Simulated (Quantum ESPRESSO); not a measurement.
## Collinear magnetic orders of NiPS3 with Quantum ESPRESSO

Aim: find out which collinear order of NiPS3 costs least.

Program: Quantum ESPRESSO 7.5. Level of theory: PBEsol with U = 6 eV on Ni d (ortho-atomic projectors); plane waves with GBRV 1.5 PBEsol potentials, no spin-orbit coupling. Results are calculated unless marked as measured.

The experiments to compare with:

For NiPS3, monoclinic layered honeycomb (bulk crystal), “Spin wave Hamiltonian and anomalous scattering in NiPS3” (2023, arxiv:2302.07242) quotes earlier work: moment (static ordered moment per Ni) 1.05 μB [Literature value quoted in discussion; moment reduced by quantum fluctuations].

## Step 1: The starting structure

Symmetry: C2/m, No. 12, monoclinic system. The conventional cell has a = 5.820 Å, b = 10.084 Å, c = 6.896 Å, α = 90.00°, β = 106.22°, γ = 90.00°. Nearest to Ni lie 6 S at 2.43 to 2.44 Å. P has 3 S at 2.06 Å and 1 P at 2.18 Å nearest. Nearest to S lie 1 P at 2.06 Å and 2 Ni at 2.43 to 2.44 Å. S has 1 P at 2.06 Å and 2 Ni at 2.44 Å nearest. Farther neighbours and most contacts between anions are not listed.

The cell comes from Materials Project 2023-11-01, a database of computed structures, and need not be the stable phase.

## Step 2: Run 1 (ferro ++)

The signs are those of the starting moments on the seeded atoms, the atoms that are given a moment.

pw.in

```
&CONTROL
  calculation = 'scf'
  prefix = 'pwscf'
  outdir = './tmp'
  pseudo_dir = './pseudo'
  disk_io = 'nowf'
/
&SYSTEM
  ibrav = 0
  celldm(1) = 8
  nat = 10
  ntyp = 3
  ecutwfc = 40
  ecutrho = 280
  nbnd = 57
  occupations = 'smearing'
  smearing = 'fd'
  degauss = 0.00367493
  nspin = 2
  starting_magnetization(1) = 0.1111
  starting_magnetization(2) = 0
  starting_magnetization(3) = 0
/
&ELECTRONS
  conv_thr = 2d-08
  electron_maxstep = 150
  mixing_beta = 0.3
/
ATOMIC_SPECIES
Ni     58.6934 ni_pbesol_v1.4.uspp.F.UPF
P      30.9738 p_pbesol_v1.5.uspp.F.UPF
S      32.0600 s_pbesol_v1.4.uspp.F.UPF
CELL_PARAMETERS alat
   0.6873347292854   -1.1910048505765    0.0000000000000
   0.6873347292854    1.1910048505765    0.0000000000000
  -0.4550299881378    0.0000000000000    1.5640861566726
ATOMIC_POSITIONS crystal
Ni      0.3331320000    0.6668680000    0.0000000000
Ni      0.6668680000    0.3331320000    0.0000000000
P       0.0552140000    0.0552140000    0.1648810000
P       0.9447860000    0.9447860000    0.8351190000
S       0.0762910000    0.4220480000    0.2292310000
S       0.5779520000    0.9237090000    0.7707690000
S       0.2695210000    0.2695210000    0.7706540000
S       0.7304790000    0.7304790000    0.2293460000
S       0.4220480000    0.0762910000    0.2292310000
S       0.9237090000    0.5779520000    0.7707690000
K_POINTS automatic
4 4 4 0 0 0
HUBBARD {ortho-atomic}
U Ni-3d 6.0000
```

The run is started by

```
$ OMP_NUM_THREADS=1 mpirun -n 4 pw.x -nk 4 -in pw.in > pw.out
```

Log:

```text
Program PWSCF v.7.5 starts

     Message from routine setup:
     using ibrav=0 with symmetry is DISCOURAGED, use correct ibrav instead

     K-points division:     npool     =       4
     Subspace diagonalization in iterative solution of the eigenvalue problem:

     G-vector sticks info
     --------------------
     sticks:   dense  smooth     PW     G-vecs:    dense   smooth      PW
     Sum        2347    1345    421               103791    44835    7719

     Using Slab Decomposition

     bravais-lattice index     =            0
     lattice parameter (alat)  =       8.0000  a.u.
     unit-cell volume          =    1311.1200 (a.u.)^3
     number of atoms/cell      =           10
     number of atomic types    =            3
     number of electrons       =        82.00
     number of Kohn-Sham states=           57
     kinetic-energy cutoff     =      40.0000  Ry
     charge density cutoff     =     280.0000  Ry
     scf convergence threshold =      2.0E-08
     mixing beta               =       0.3000
     number of iterations used =            8  plain     mixing
     Exchange-correlation= SLA  PW   PSX  PSC
                           (   1   4  10   8   0   0   0)
     Hubbard projectors: ortho-atomic
     Hubbard parameters of DFT+U (Dudarev formulation) in eV:
     U(Ni-3d) =  6.0000

     Internal variables: lda_plus_u =T, lda_plus_u_kind = 0

     Internal variables: orbital_resolved =F, hub_pot_fix =F, apply_U = F

     celldm(1)=   8.000000  celldm(2)=   0.000000  celldm(3)=   0.000000
     celldm(4)=   0.000000  celldm(5)=   0.000000  celldm(6)=   0.000000

     crystal axes: (cart. coord. in units of alat)
               a(1) = (   0.687335  -1.191005   0.000000 )
               a(2) = (   0.687335   1.191005   0.000000 )
               a(3) = (  -0.455030   0.000000   1.564086 )

     reciprocal axes: (cart. coord. in units 2 pi/alat)
               b(1) = (  0.727448 -0.419814  0.211632 )
               b(2) = (  0.727448  0.419814  0.211632 )
               b(3) = ( -0.000000  0.000000  0.639351 )

     PseudoPot. # 1 for Ni read from file:
     ni_pbesol_v1.4.uspp.F.UPF
     Pseudo is Ultrasoft + core correction, Zval = 18.0
     Generated by new atomic code, or converted to UPF format
     Using radial grid of  865 points,  6 beta functions with:
                l(1) =   0
                l(2) =   0
                l(3) =   1
                l(4) =   1
                l(5) =   2
                l(6) =   2
     Q(r) pseudized with 10 coefficients,  rinner =    0.980   0.980   0.980
                                                       0.980   0.980

     PseudoPot. # 2 for P  read from file:
     p_pbesol_v1.5.uspp.F.UPF
     Pseudo is Ultrasoft + core correction, Zval =  5.0
     Generated by new atomic code, or converted to UPF format
     Using radial grid of  903 points,  6 beta functions with:
                l(1) =   0
                l(2) =   0
                l(3) =   1
                l(4) =   1
                l(5) =   2
                l(6) =   2
     Q(r) pseudized with  8 coefficients,  rinner =    1.300   1.300   1.300
                                                       1.300   1.300

     PseudoPot. # 3 for S  read from file:
     s_pbesol_v1.4.uspp.F.UPF
     Pseudo is Ultrasoft + core correction, Zval =  6.0
     Generated by new atomic code, or converted to UPF format
     Using radial grid of  907 points,  6 beta functions with:
                l(1) =   0
                l(2) =   0
                l(3) =   1
                l(4) =   1
                l(5) =   2
                l(6) =   2
     Q(r) pseudized with  8 coefficients,  rinner =    1.300   1.300   1.300
                                                       1.300   1.300

     atomic species   valence    mass     pseudopotential
     Ni               18.00    58.69340     Ni( 1.00)
     P                 5.00    30.97380     P ( 1.00)
     S                 6.00    32.06000     S ( 1.00)

     Starting magnetic structure
     atomic species   magnetization
     Ni              0.111
     P               0.000
     S               0.000

      4 Sym. Ops., with inversion, found

   Cartesian axes

     site n.     atom                  positions (alat units)
         1        Ni     tau(   1) = (   0.6873347   0.3974812   0.0000000  )
         2        Ni     tau(   2) = (   0.6873347  -0.3974812   0.0000000  )
         3        P      tau(   3) = (   0.0008752   0.0000000   0.2578881  )
         4        P      tau(   4) = (   0.9187643  -0.0000000   1.3061981  )
         5        S      tau(   5) = (   0.2382187   0.4117983   0.3585370  )
         6        S      tau(   6) = (   0.6814207   0.4117983   1.2055491  )
         7        S      tau(   7) = (   0.0198316  -0.0000000   1.2053693  )
         8        S      tau(   8) = (   0.8998079  -0.0000000   0.3587169  )
         9        S      tau(   9) = (   0.2382187  -0.4117983   0.3585370  )
        10        S      tau(  10) = (   0.6814207  -0.4117983   1.2055491  )

     number of k points=    24  Fermi-Dirac smearing, width (Ry)=  0.0037
                       cart. coord. in units 2pi/alat
        k(    1) = (   0.0000000   0.0000000   0.0000000), wk =   0.0156250
        k(    2) = (   0.0000000   0.0000000   0.1598377), wk =   0.0312500
        k(    3) = (   0.0000000   0.0000000  -0.3196755), wk =   0.0156250
        k(    4) = (   0.1818619   0.1049534   0.0529080), wk =   0.0625000
        k(    5) = (   0.1818619   0.1049534   0.2127457), wk =   0.0625000
        [... 19 further k-points ...]

     Dense  grid:   103791 G-vectors     FFT dimensions: (  60,  60,  72)

     Smooth grid:    44835 G-vectors     FFT dimensions: (  45,  45,  54)

     Check: negative core charge=   -0.000004
     Generating pointlists ...
     new r_m :   0.2371 (alat units)  1.8970 (a.u.) for type    1
     new r_m :   0.2004 (alat units)  1.6033 (a.u.) for type    2
     new r_m :   0.2004 (alat units)  1.6033 (a.u.) for type    3

     Initial potential from superposition of free atoms

     starting charge      77.9995, renormalised to      82.0000

     STARTING HUBBARD OCCUPATIONS:

     =================== HUBBARD OCCUPATIONS ===================
     ------------------------ ATOM    1 ------------------------
     Tr[ns(  1)] (up, down, total) =   5.00000  3.00000  8.00000
     Atomic magnetic moment for atom   1 =   2.00000
     [... lines left out ...]
     ------------------------ ATOM    2 ------------------------
     Tr[ns(  2)] (up, down, total) =   5.00000  3.00000  8.00000
     Atomic magnetic moment for atom   2 =   2.00000
     [... lines left out ...]
     Number of occupied Hubbard levels =   16.0000

     Atomic wfc used for Hubbard projectors are orthogonalized

     Starting wfcs are   58 randomized atomic wfcs

     Self-consistent Calculation

     iteration #  1     ecut=    40.00 Ry     beta= 0.30
     Davidson diagonalization with overlap
     ethr =  1.00E-02,  avg # of iterations =  6.1

     =================== HUBBARD OCCUPATIONS ===================
     ------------------------ ATOM    1 ------------------------
     Tr[ns(  1)] (up, down, total) =   4.36722  0.93191  5.29913
     Atomic magnetic moment for atom   1 =   3.43531
     [... lines left out ...]
     ------------------------ ATOM    2 ------------------------
     Tr[ns(  2)] (up, down, total) =   4.36722  0.93191  5.29913
     Atomic magnetic moment for atom   2 =   3.43531
     [... lines left out ...]
     Number of occupied Hubbard levels =   10.5983

     total energy              =    -852.02690974 Ry
     estimated scf accuracy    <      26.41826431 Ry

     total magnetization       =     6.57 Bohr mag/cell
     absolute magnetization    =     7.44 Bohr mag/cell

     iteration #  2     ecut=    40.00 Ry     beta= 0.30
     Davidson diagonalization with overlap
     ethr =  1.00E-02,  avg # of iterations =  3.0

     total energy              =    -859.38130704 Ry
     estimated scf accuracy    <      26.02619379 Ry

     total magnetization       =     0.32 Bohr mag/cell
     absolute magnetization    =     0.39 Bohr mag/cell

     iteration #  3     ecut=    40.00 Ry     beta= 0.30
     Davidson diagonalization with overlap
     ethr =  1.00E-02,  avg # of iterations =  2.0

     total energy              =    -860.32351910 Ry
     estimated scf accuracy    <       3.42989573 Ry

     total magnetization       =     3.05 Bohr mag/cell
     absolute magnetization    =     3.11 Bohr mag/cell

     [... further iterations left out ...]

     iteration # 16     ecut=    40.00 Ry     beta= 0.30
     Davidson diagonalization with overlap
     ethr =  1.17E-09,  avg # of iterations =  2.0

     total energy              =    -861.10157373 Ry
     estimated scf accuracy    <       0.00000023 Ry

     total magnetization       =     4.00 Bohr mag/cell
     absolute magnetization    =     4.14 Bohr mag/cell

     iteration # 17     ecut=    40.00 Ry     beta= 0.30
     Davidson diagonalization with overlap
     ethr =  2.79E-10,  avg # of iterations =  4.6

     total energy              =    -861.10157432 Ry
     estimated scf accuracy    <       0.00000030 Ry

     total magnetization       =     4.00 Bohr mag/cell
     absolute magnetization    =     4.14 Bohr mag/cell

     iteration # 18     ecut=    40.00 Ry     beta= 0.30
     Davidson diagonalization with overlap
     ethr =  2.79E-10,  avg # of iterations =  2.0

     total energy              =    -861.10157452 Ry
     estimated scf accuracy    <       0.00000005 Ry

     total magnetization       =     4.00 Bohr mag/cell
     absolute magnetization    =     4.14 Bohr mag/cell

     iteration # 19     ecut=    40.00 Ry     beta= 0.30
     Davidson diagonalization with overlap
     ethr =  6.64E-11,  avg # of iterations =  3.3

     Magnetic moment per site  (integrated on atomic sphere of radius R)
     atom   1 (R=0.237)  charge= 16.3537  magn=  1.5130
     atom   2 (R=0.237)  charge= 16.3537  magn=  1.5130
     atom   3 (R=0.200)  charge=  2.0821  magn=  0.0167
     atom   4 (R=0.200)  charge=  2.0821  magn=  0.0167
     atom   5 (R=0.200)  charge=  3.0647  magn=  0.0797
     atom   6 (R=0.200)  charge=  3.0647  magn=  0.0797
     atom   7 (R=0.200)  charge=  3.0647  magn=  0.0800
     atom   8 (R=0.200)  charge=  3.0647  magn=  0.0800
     atom   9 (R=0.200)  charge=  3.0647  magn=  0.0797
     atom  10 (R=0.200)  charge=  3.0647  magn=  0.0797

     End of self-consistent calculation

     =================== HUBBARD OCCUPATIONS ===================
     ------------------------ ATOM    1 ------------------------
     Tr[ns(  1)] (up, down, total) =   4.94853  3.44779  8.39632
     Atomic magnetic moment for atom   1 =   1.50073
     [... lines left out ...]
     ------------------------ ATOM    2 ------------------------
     Tr[ns(  2)] (up, down, total) =   4.94853  3.44779  8.39632
     Atomic magnetic moment for atom   2 =   1.50073
     [... lines left out ...]
     Number of occupied Hubbard levels =   16.7926

     [... lines left out ...]
     the Fermi energy is     6.8987 ev

!    total energy              =    -861.10157483 Ry
     estimated scf accuracy    <          6.9E-09 Ry
     smearing contrib. (-TS)   =      -0.00000005 Ry
     internal energy E=F+TS    =    -861.10157479 Ry

     The total energy is F=E-TS. E is the sum of the following terms:
     one-electron contribution =    -814.87408953 Ry
     hartree contribution      =     437.93495742 Ry
     xc contribution           =    -132.43518171 Ry
     ewald contribution        =    -351.94062086 Ry
     Hubbard energy            =       0.21335988 Ry

     total magnetization       =     4.00 Bohr mag/cell
     absolute magnetization    =     4.14 Bohr mag/cell

     convergence has been achieved in  19 iterations

=------------------------------------------------------------------------------=
   JOB DONE.
=------------------------------------------------------------------------------=
```

Run time: 3.3 min. Hardware: 4 MPI ranks of Arm Neoverse V1, shared host; peak memory 1.1 GiB; 13 min of CPU time.

Spin moment in the atom's sphere by atom:

```csv
atom,spin moment in the atom's sphere (μB)
Ni1,1.51
Ni2,1.51
P3,0.02
P4,0.02
S5,0.08
S6,0.08
S7,0.08
S8,0.08
S9,0.08
S10,0.08
```

Read from the output:

| Item | Value |
| --- | --- |
| smearing term TS | 6.28e-7 eV |
| magnetization | 4 μB |
| absolute magnetization | 4.137 μB |
| final state | ferromagnetic |

(Continued in part 2 of 2.)

[Logs and program files are shortened in this print: banners, set-up blocks, solver, clock and traceback lines can be left out without a mark of their own.]

[Logs are printed without paths, hosts, clocks, repeated set-up lines and the standing remarks that a program may print on its own settings, such as how far it seeks lower states.]

[Hosts, paths, dates, database ids (printed as entryN), source tags and the programs' standing remarks are cut or masked in the printed files.]

[Where a cell is said to come from a database of computed structures, the database is the Materials Project.]
